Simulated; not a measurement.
**V_C (site 1) in SiC (P6_3mc), charge +2**

How does the lattice of SiC (P6_3mc) respond to V_C (site 1) at charge +2, and which states lie at the filling edge? The model is a cell of 108 host atoms with 1 C taken out.

Calculated with an electronic-structure code; plane-wave PAW DFT, r2SCAN; relaxation and single points of a defect supercell at fixed charge in a uniform background.

### Step 1. Set-up

The cell holds 107 atoms: 54 Si and 53 C. Cell: a = 9.513 Å, b = 9.513 Å, c = 15.561 Å, α = 90.0°, β = 90.0°, γ = 120.0°. It derives from SiC (space group P6_3mc). Nearest the centre at fractional (0.556, 0.444, 0.542): Si88 at 1.94 Å, Si53 at 1.94 Å, Si100 at 1.94 Å, Si51 at 1.94 Å, C47 at 3.17 Å, C94 at 3.17 Å, C106 at 3.17 Å, C11 at 3.17 Å. The cell carries charge +2.

Screening for the image-charge correction: ε∞ = (7.09, 7.09, 7.35), ε0 = (10.43, 10.43, 10.95), computed on the host (DFPT, PBEsol, on the r2SCAN cell), and a cell off the functional's own equilibrium shifts the ionic part.

The relaxed host is scaled by +3.0 % along all axes; the dielectric constants are those of the unstrained host.

The cell's shortest repeat is 9.5 Å.

### Step 2. Relaxing the atoms, r2SCAN

Random displacements of about 0.05 Å break the site symmetry at the start, so that the relaxation can reach a distorted minimum if there is one. Forces are taken at one point at (¼, ¼, ¼). The cell holds 2 electrons fewer than the neutral one, with a uniform background that keeps it neutral on the whole.

Contents of qp2.relax/input.yaml:

```yaml
crystal:
  lattice:
    - [9.51307478, 0.0, 0.0]
    - [-4.75653739, 8.23856442, 0.0]
    - [0.0, 0.0, 15.56110033]
  atoms:
    - { symbol: Si, position: [0.11111111, 0.22222222, 0.8329854] }
    - { symbol: Si, position: [0.22222222, 0.11111111, 0.3329854] }
    - { symbol: Si, position: [0.22222222, 0.11111111, 0.66650102] }
[... 1 atom line left out ...]
    - { symbol: Si, position: [0.0, 0.0, 0.49972248] }
[... 3 atom lines left out ...]
    - { symbol: C, position: [0.11111111, 0.22222222, 0.70799668] }
[... 1 atom line left out ...]
    - { symbol: C, position: [0.22222222, 0.11111111, 0.54152848] }
[... 2 atom lines left out ...]
    - { symbol: Si, position: [0.22222222, 0.44444444, 0.3329854] }
    - { symbol: Si, position: [0.22222222, 0.44444444, 0.66650102] }
[... 1 atom line left out ...]
    - { symbol: Si, position: [0.0, 0.33333333, 0.49972248] }
[... 5 atom lines left out ...]
    - { symbol: C, position: [0.22222222, 0.44444444, 0.54152848] }
[... 5 atom lines left out ...]
    - { symbol: Si, position: [0.0, 0.66666667, 0.49972248] }
[... 2 atom lines left out ...]
    - { symbol: C, position: [0.0, 0.66666667, 0.37436694] }
[... 4 atom lines left out ...]
    - { symbol: Si, position: [0.44444444, 0.22222222, 0.8329854] }
    - { symbol: Si, position: [0.55555556, 0.11111111, 0.3329854] }
    - { symbol: Si, position: [0.55555556, 0.11111111, 0.66650102] }
[... 1 atom line left out ...]
    - { symbol: Si, position: [0.33333333, 0.0, 0.49972248] }
[... 2 atom lines left out ...]
    - { symbol: C, position: [0.33333333, 0.0, 0.37436694] }
    - { symbol: C, position: [0.44444444, 0.22222222, 0.70799668] }
[... 1 atom line left out ...]
    - { symbol: C, position: [0.55555556, 0.11111111, 0.54152848] }
[... 1 atom line left out ...]
    - { symbol: Si, position: [0.44444444, 0.55555556, 0.8329854] }
    - { symbol: Si, position: [0.55555556, 0.44444444, 0.3329854] }
    - { symbol: Si, position: [0.55555556, 0.44444444, 0.66650102] }
[... 1 atom line left out ...]
    - { symbol: Si, position: [0.33333333, 0.33333333, 0.49972248] }
[... 2 atom lines left out ...]
    - { symbol: C, position: [0.33333333, 0.33333333, 0.37436694] }
    - { symbol: C, position: [0.44444444, 0.55555556, 0.70799668] }
    - { symbol: C, position: [0.55555556, 0.44444444, 0.20799668] }
[... 2 atom lines left out ...]
    - { symbol: Si, position: [0.55555556, 0.77777778, 0.3329854] }
    - { symbol: Si, position: [0.55555556, 0.77777778, 0.66650102] }
[... 1 atom line left out ...]
    - { symbol: Si, position: [0.33333333, 0.66666667, 0.49972248] }
[... 2 atom lines left out ...]
    - { symbol: C, position: [0.33333333, 0.66666667, 0.37436694] }
[... 2 atom lines left out ...]
    - { symbol: C, position: [0.55555556, 0.77777778, 0.54152848] }
[... 5 atom lines left out ...]
    - { symbol: Si, position: [0.66666667, 0.0, 0.49972248] }
[... 3 atom lines left out ...]
    - { symbol: C, position: [0.77777778, 0.22222222, 0.70799668] }
[... 3 atom lines left out ...]
    - { symbol: Si, position: [0.77777778, 0.55555556, 0.8329854] }
    - { symbol: Si, position: [0.88888889, 0.44444444, 0.3329854] }
    - { symbol: Si, position: [0.88888889, 0.44444444, 0.66650102] }
[... 1 atom line left out ...]
    - { symbol: Si, position: [0.66666667, 0.33333333, 0.49972248] }
[... 2 atom lines left out ...]
    - { symbol: C, position: [0.66666667, 0.33333333, 0.37436694] }
    - { symbol: C, position: [0.77777778, 0.55555556, 0.70799668] }
[... 1 atom line left out ...]
    - { symbol: C, position: [0.88888889, 0.44444444, 0.54152848] }
[... 2 atom lines left out ...]
    - { symbol: Si, position: [0.88888889, 0.77777778, 0.3329854] }
    - { symbol: Si, position: [0.88888889, 0.77777778, 0.66650102] }
[... 1 atom line left out ...]
    - { symbol: Si, position: [0.66666667, 0.66666667, 0.49972248] }
[... 2 atom lines left out ...]
    - { symbol: C, position: [0.66666667, 0.66666667, 0.37436694] }
    - { symbol: C, position: [0.77777778, 0.88888889, 0.70799668] }
[... 1 atom line left out ...]
    - { symbol: C, position: [0.88888889, 0.77777778, 0.54152848] }
    - { symbol: C, position: [0.77777778, 0.88888889, 0.04152848] }
  host:
    repeats: [3, 3, 1]
    atoms:
      - { symbol: Si, position: [0.33333333, 0.66666667, 0.8329854] }
      - { symbol: Si, position: [0.66666667, 0.33333333, 0.3329854] }
      # ... 10 more atoms of the perfect host
total_charge: 2
basis:
  ecutwfc: 500
  xc_grid: 2
hamiltonian:
  xc: r2scan
  pseudopotentials: { kind: paw, paw: { folder: soft_1 } }
kpoints:
  mp_grid: { grid: [1, 1, 1], shift: [0.25, 0.25, 0.25] }
scf:
  occupations: { method: fixed }
  max_iter: 80
output:
  forces: true
  charged_corrections:
    epsilon: [7.09, 7.09, 7.35]
    static_epsilon: [10.43, 10.43, 10.95]
    defect_position: [0.555556, 0.444444, 0.541528]
relax:
  f_tol: 0.02
  max_steps: 80
  random_displacement: { amplitude: 0.05, seed: 2040 }
checkpoint:
  write: "../qp2.relax.run"
  compress: false
  write_wavefunctions: true
  write_every: 100000
```

Started as:

```sh
dft run input.yaml --threads 4 --pin off --max-ram 15073MiB --backend cpu --events-out ev --progress --plain --runs-dir out
```

Numbers of over 12 decimals in the logs are rounded to 6 here.

The log of the run:

```text
[... repeated set-up lines and file paths are left out, and long positions are rounded to six places ...]
Engine: dft, aarch64-unknown-linux-gnu
Pseudopotentials: kind: paw
Pseudopotential: Si, paw, valence charge 4, recommended cutoff 500 eV (meta_gga), soft_1/Si.paw
Pseudopotential: C, paw, valence charge 4, recommended cutoff 500 eV (meta_gga), soft_1/C.paw
Functional definition: r2SCAN
  parameter k0 = 0.174
  parameter k1 = 0.065
  parameter a1 = 4.9479
  exchange = r2scan_x(k0 = k0, k1 = k1, a1 = a1)
  correlation = r2scan_c
Crystal: 107 atoms, lattice volume = 1219.587 Å³
Basis set: ecut = 500 eV, 30975 PW (Γ), exchange–correlation on 144×144×240 points (8 copies of the dense FFT grid, shifted against one another)
Bands: 320, of which v1, the nominal top of the filled ones, is band 213 counted from 1 (212 counted from 0)
Symmetry: 1 space group operations
k-points: 1
Non-local potential: Si, projectors of the file, l = 0: 2, l = 1: 2, l = 2: 1
Non-local potential: C, projectors of the file, l = 0: 2, l = 1: 2, l = 2: 1
PAW form: soft (Blöchl's): semilocal exchange-correlation on the pseudo side does not see the compensation charge
PAW frozen core: Si, regenerated for the run's functional (the file was generated under x = pbe(κ = 0.804, μ = 0.219515), c = pbe(β = 0.066725))
PAW frozen core: C, regenerated for the run's functional (the file was generated under x = pbe(κ = 0.804, μ = 0.219515), c = pbe(β = 0.066725))
PAW one-centre angular grid: Si, 302 points (default); XC on 160 Gauss nodes
PAW one-centre angular grid: C, 302 points (default); XC on 219 of its mesh's 2255 points in the sphere
Initial density: superposition of atomic densities (chi_scale 0.1, normalization cell, long waves kept (reshape's long-wave potential 0.13 eV rms))
Initial wavefunctions: pseudopotential atomic-orbital guess
Functional: x = r2scan, c = r2scan; τ floored in thin density (d = 2e-4 eV/Å³)
SCF iter   1: F=—  HF=-47942.326802 eV  |F-HF|=—  |Δ(HF+E_count)|=         —  Δρ=1.18e-1  dr2=2.28e2  dr2_τ=2.24e1  ethr=3.10e-3  ⟨swp⟩=5.0  Hψ=1094  notcnv=0  defer=104
preconditioner: auto → Resta (q_TF=auto, 2.290 Å⁻¹)  ε∞=4.0  [insulator: Δε(μ)=2.965 eV  Ē_g=12.758 eV  n_scr=250 (ndim 8)  ℏωp=21.9 eV  f_vac=0.000  ε∞_Penn≈4.0]
SCF iter   2: F=—  HF=-47886.325352 eV  |F-HF|=—  |Δ(HF+E_count)|=    5.60e1  Δρ=4.33e-2  dr2=2.06e1  dr2_τ=2.80e0  ethr=3.10e-3  ⟨swp⟩=5.0  Hψ=713  notcnv=0  defer=104
SCF iter   3: F=—  HF=-47888.503930 eV  |F-HF|=—  |Δ(HF+E_count)|=    2.18e0  Δρ=1.82e-2  dr2=2.75e0  dr2_τ=8.24e-2  ethr=3.10e-3  ⟨swp⟩=4.0  Hψ=536  notcnv=0  defer=104
SCF iter   4: F=—  HF=-47889.020856 eV  |F-HF|=—  |Δ(HF+E_count)|=   5.17e-1  Δρ=1.69e-3  dr2=4.96e-2  dr2_τ=3.16e-3  ethr=6.46e-4  ⟨swp⟩=3.0  Hψ=437  notcnv=0  defer=104
SCF iter   5: F=—  HF=-47889.021779 eV  |F-HF|=—  |Δ(HF+E_count)|=   9.23e-4  Δρ=5.32e-4  dr2=7.62e-3  dr2_τ=2.35e-4  ethr=1.17e-5  ⟨swp⟩=3.0  Hψ=385  notcnv=0  defer=105
SCF iter   6: F=—  HF=-47889.022356 eV  |F-HF|=—  |Δ(HF+E_count)|=   5.77e-4  Δρ=1.58e-4  dr2=3.52e-4  dr2_τ=2.14e-5  ethr=1.79e-6  ⟨swp⟩=3.0  Hψ=512  notcnv=0  defer=105
SCF iter   7: F=—  HF=-47889.022446 eV  |F-HF|=—  |Δ(HF+E_count)|=   8.96e-5  Δρ=4.98e-5  dr2=5.37e-5  dr2_τ=3.13e-6  ethr=8.25e-8  ⟨swp⟩=3.0  Hψ=434  notcnv=0  defer=105
SCF iter   8: F=-47889.022444 eV  HF=-47889.022444 eV  |F-HF|=7.13e-7  |Δ(HF+E_count)|=   1.46e-6  Δρ=1.18e-5  dr2=2.14e-6  dr2_τ=2.12e-7  ethr=2.35e-9  ⟨swp⟩=4.0  Hψ=940  notcnv=0
SCF 1 converged in 8 iterations: F = -47889.022444 eV  dr2 = 2.14e-6
  greatest PAW one-centre occupation: 0.660 electrons in one spin orbital (limit 2), on the C atom at site 102 (counted from 0), in its partial waves of l = 0
relax step   1: F+E_penalty+E_count = -47889.02244369 eV  Δ(F+E_penalty+E_count) = +0.000e0 eV  max|allowed force component| = 2.899e0 eV/Å  Δτ_max = 0.0000 Å  (8 SCF iters, dr2 threshold 1.00e-5 eV, accepted)
[... the SCF cycles and remarks between the steps are left out from here to the last step ...]
relax step   2: F+E_penalty+E_count = -47892.15163941 eV  Δ(F+E_penalty+E_count) = -3.129e0 eV  max|allowed force component| = 9.738e-1 eV/Å  Δτ_max = 0.1949 Å  (6 SCF iters, dr2 threshold 1.00e-4 eV, accepted)
relax step   3: F+E_penalty+E_count = -47893.02859638 eV  Δ(F+E_penalty+E_count) = -8.770e-1 eV  max|allowed force component| = 2.762e-1 eV/Å  Δτ_max = 0.1091 Å  (6 SCF iters, dr2 threshold 5.93e-5 eV, accepted)
relax step   4: F+E_penalty+E_count = -47893.01216568 eV  Δ(F+E_penalty+E_count) = +1.643e-2 eV  max|allowed force component| = 3.854e-1 eV/Å  Δτ_max = 0.0688 Å  (5 SCF iters, dr2 threshold 6.14e-6 eV, rejected (line search))
relax step   5: F+E_penalty+E_count = -47893.05038320 eV  Δ(F+E_penalty+E_count) = -2.179e-2 eV  max|allowed force component| = 2.732e-2 eV/Å  Δτ_max = 0.0331 Å  (6 SCF iters, accepted)
SCF iter   1: F=—  HF=-47893.050221 eV  |F-HF|=—  |Δ(HF+E_count)|=         —  Δρ=1.50e-4  dr2=2.68e-4  dr2_τ=2.82e-4  ethr=5.21e-7  ⟨swp⟩=4.0  Hψ=609  notcnv=0  defer=105
SCF iter   2: F=—  HF=-47893.050245 eV  |F-HF|=—  |Δ(HF+E_count)|=   2.36e-5  Δρ=8.53e-5  dr2=7.55e-5  dr2_τ=5.61e-7  ethr=6.28e-8  ⟨swp⟩=3.0  Hψ=518  notcnv=0  defer=100
SCF iter   3: F=—  HF=-47893.050600 eV  |F-HF|=—  |Δ(HF+E_count)|=   3.56e-4  Δρ=1.45e-5  dr2=2.08e-6  dr2_τ=1.23e-7  ethr=1.77e-8  ⟨swp⟩=2.0  Hψ=393  notcnv=0  defer=99
SCF iter   4: F=—  HF=-47893.050601 eV  |F-HF|=—  |Δ(HF+E_count)|=   6.36e-7  Δρ=3.84e-6  dr2=1.21e-7  dr2_τ=4.98e-9  ethr=4.88e-10  ⟨swp⟩=2.0  Hψ=424  notcnv=0  defer=99
SCF iter   5: F=-47893.050601 eV  HF=-47893.050601 eV  |F-HF|=8.77e-9  |Δ(HF+E_count)|=   9.10e-8  Δρ=1.01e-6  dr2=1.83e-8  dr2_τ=1.71e-9  ethr=2.35e-11  ⟨swp⟩=4.0  Hψ=910  notcnv=0
SCF 6 converged in 5 iterations: F = -47893.050601 eV  dr2 = 1.83e-8
relax step   6: F+E_penalty+E_count = -47893.05060117 eV  Δ(F+E_penalty+E_count) = -2.180e-4 eV  max|allowed force component| = 1.019e-2 eV/Å  Δτ_max = 0.0040 Å  (5 SCF iters, accepted)
NSCF: frozen V_eff on 1 k-points
the band table was solved once a step of the walk had ended and its energy, with any forces and stress, was formed, with the checks that follow a solve (1718 applications of the Hamiltonian). They found nothing against the state; [...]
iter 1 solved again at ethr=4.34e-12 eV; its pass at ethr=3.10e-3 eV (dr2=1.85e-8 eV) is discarded
SCF iter   1: F=—  HF=-47893.050601 eV  |F-HF|=—  |Δ(HF+E_count)|=         —  Δρ=1.01e-6  dr2=1.83e-8  dr2_τ=1.71e-9  ethr=4.34e-12  ⟨swp⟩=1.0  Hψ=888  notcnv=0
SCF iter   2: F=-47893.050601 eV  HF=-47893.050601 eV  |F-HF|=1.50e-9  |Δ(HF+E_count)|=  7.49e-10  Δρ=4.10e-7  dr2=1.69e-9  dr2_τ=1.89e-10  ethr=4.29e-12  ⟨swp⟩=3.0  Hψ=726  notcnv=0
SCF 7 converged in 2 iterations: F = -47893.050601 eV  dr2 = 1.69e-9
NSCF: frozen V_eff on 1 k-points
the band table was solved once a step of the walk had ended and its energy, with any forces and stress, was formed, with the checks that follow a solve (1027 applications of the Hamiltonian). They found nothing against the state; [...]
SCF converged after 2 iterations
Free energy (F): -47893.050601 eV
Harris-Foulkes:  -47893.050601 eV  (|F-HF|=1.50e-9)
Internal energy: -47893.050601 eV  (E = F + TS)
E sigma→0 (E₀):  -47893.050601 eV
Fermi energy:    7.960878 eV
--- Per-component energies (eV) ---
  E_band       = 950.890402
  E_kinetic    = 6833.709476
  E_local      = -5609.795756  (includes V_loc(G=0)·N_el)
  E_nonlocal   = 2306.140486
  E_hartree    = 1876.199378
  E_xc         = -5320.018585
  E_vxc        = -6144.996208  (∫ρ·V_xc dr)
  E_paw        = -33350.697533  (= ΣΔE_a)
  E_vpaw       = -473.754513  (= ΣTr[D̂ρ^β])
  E_aug_tail   = 0.000811  (compensation charges beyond the density's cutoff)
  E_vtau       = 287.187074  (kinetic-family band-sum trace: ∫τ·v_τ [+ j·A + Jᵃ·Aᵃ] dr)
  E_ewald      = -14623.148476
  E_core_change = -5.440403  (= ΣΔE_core)
  E_smearing   = -0.000000  (= −TS)
  E_closure    = -0.000000  (closes the sum)
  E_deformation_potential = 32.893303  (in the stress; not in F)
  Σ components = -47893.050601   (vs F -47893.050601, Δ=0.00e0)
--- Forces (eV/Å), atoms counted from 1 ---
  atom   1  Si     0.00026760    -0.00030234     0.00032390
  atom   2  Si     0.00145143    -0.00093768    -0.00265460
  [... 8 atoms left out ...]
  atom  11  C     -0.00055270     0.00132039    -0.00010335
  [... 11 atoms left out ...]
  atom  23  C      0.00228393     0.00111341    -0.00034890
  [... 23 atoms left out ...]
  atom  47  C      0.00217254    -0.00405338    -0.00045931
  [... 3 atoms left out ...]
  atom  51  Si     0.00047830    -0.00033358     0.00884673
  [... 1 atom left out ...]
  atom  53  Si    -0.00064717    -0.00299929    -0.00231661
  [... 16 atoms left out ...]
  atom  70  C     -0.00025563    -0.00226829    -0.00040299
  [... 17 atoms left out ...]
  atom  88  Si    -0.01020220     0.00574430     0.00160367
  [... 5 atoms left out ...]
  atom  94  C      0.00456006    -0.00061016    -0.00089997
  [... 5 atoms left out ...]
  atom 100  Si     0.00149810     0.00173905    -0.00251543
  [... 5 atoms left out ...]
  atom 106  C     -0.00054439    -0.00063859     0.00021823
  [... 1 atom left out ...]
  max |Σ_I F_I| component: 8.55e-2 eV/Å
--- Charged-cell corrections in eV (Makov–Payne, q = +2.000 e, ε = [10.430, 10.430, 10.950]) ---
  F (periodic)     = -47893.050601  (uncorrected; the corrections below are reported, never added to it)
  E_corr1          = +0.646690  (monopole, q²α_M/2ε̄L, of the cell on which ε is isotropic)
  F Makov-Payne    = -47892.403911  (F + E_corr1; no measured alignment; for a localised charge, not one spread in a band: unchecked)
  no potential alignment in this run, which stands beside a crystal: run the host's input off dft write-host-input, and read the two finished runs by dft place-levels (neither reads a slab, a wire or a sheet, whose cell leaves a vacuum)
--- Band table (eV) ---
  k-point 0: bands = ["-6.9521", "-6.6347", "-6.5330", "-6.4592", [... 312 left out ...] "16.2523", "16.2580", "16.2939", "16.3272"]
--- Relaxed structure (6 steps of the walk, 5 accepted, 0 SCFs on fresh bases) ---
  F+E_penalty+E_count = -47893.05060117 eV   max|allowed force component| = 1.019e-2 eV/Å
  atoms:
    - { symbol: Si, position: [0.110888, 0.221282, 0.833837] }
    - { symbol: Si, position: [0.220984, 0.108740, 0.331557] }
    [... 8 atoms left out ...]
    - { symbol: C, position: [0.221522, 0.110582, 0.541571] }
    [... 11 atoms left out ...]
    - { symbol: C, position: [0.223346, 0.445464, 0.541985] }
    [... 23 atoms left out ...]
    - { symbol: C, position: [0.554029, 0.110753, 0.541842] }
    [... 3 atoms left out ...]
    - { symbol: Si, position: [0.555890, 0.443732, 0.680989] }
    [... 1 atom left out ...]
    - { symbol: Si, position: [0.311928, 0.322653, 0.494862] }
    [... 16 atoms left out ...]
    - { symbol: C, position: [0.554291, 0.776441, 0.541964] }
    [... 17 atoms left out ...]
    - { symbol: Si, position: [0.674397, 0.325444, 0.495947] }
    [... 5 atoms left out ...]
    - { symbol: C, position: [0.889078, 0.445779, 0.541873] }
    [... 5 atoms left out ...]
    - { symbol: Si, position: [0.676772, 0.687285, 0.494916] }
    [... 5 atoms left out ...]
    - { symbol: C, position: [0.889076, 0.778150, 0.541589] }
    [... 1 atom left out ...]
```

The job ended after 2.7 min (4 threads of Arm Neoverse V2, shared host; peak memory 3.1 GiB).

Step by step:

| step | energy less that of the first step (eV) | largest force component (eV/Å) |
| --- | --- | --- |
| 1 | 0.0000 | 2.8986 |
| 2 | -3.1292 | 0.9738 |
| 3 | -4.0062 | 0.2762 |
| 4 | -3.9897 | 0.3854 |
| 5 | -4.0279 | 0.0273 |
| 6 | -4.0282 | 0.0102 |

Relaxation step 4 was tried and not accepted.

The atoms that moved most (Å, from the sites as typed, ahead of the random displacement, the mean shift of all atoms taken out):

| atom | dx | dy | dz | length |
| --- | --- | --- | --- | --- |
| Si51 | 0.006 | -0.004 | 0.224 | 0.225 |
| Si53 | -0.153 | -0.086 | -0.077 | 0.192 |
| Si100 | -0.002 | 0.172 | -0.076 | 0.188 |
| Si88 | 0.111 | -0.063 | -0.060 | 0.141 |
| Si49 | 0.004 | -0.002 | 0.043 | 0.043 |
| Si37 | 0.005 | -0.007 | 0.043 | 0.043 |
| Si84 | 0.009 | 0.000 | 0.042 | 0.043 |
| Si61 | -0.024 | 0.009 | -0.023 | 0.034 |

The largest force component ends at 0.0102 eV/Å, within the tolerance of 0.02 eV/Å. The energy fell by 4.03 eV, counted from the randomly displaced start.

Neighbours of the ideal centre at the end:

| atom | distance (Å) |
| --- | --- |
| Si88 | 2.084 |
| Si100 | 2.128 |
| Si53 | 2.134 |
| Si51 | 2.170 |
| C70 | 3.164 |
| C23 | 3.165 |
| C94 | 3.166 |
| C47 | 3.167 |
| C57 | 3.173 |
| C106 | 3.174 |
| C11 | 3.177 |
| C92 | 3.178 |
| C45 | 3.180 |
| C91 | 3.181 |
| C103 | 3.188 |
| C56 | 3.190 |

[end of part 1 of 2]

[Logs are printed without paths, hosts, clocks, repeated set-up lines and the standing remarks that a program may print on its own settings, such as how far it seeks lower states.]

[Hosts, paths, dates, database ids (printed as entryN), source tags and the programs' standing remarks are cut or masked in the printed files.]

[A defect's name tells the site on which it was built; relaxed atoms can leave that site.]

[For some hosts the program warned that the k-mesh of the response run may be too coarse for force constants and the static dielectric constant; such warnings are not shown here.]
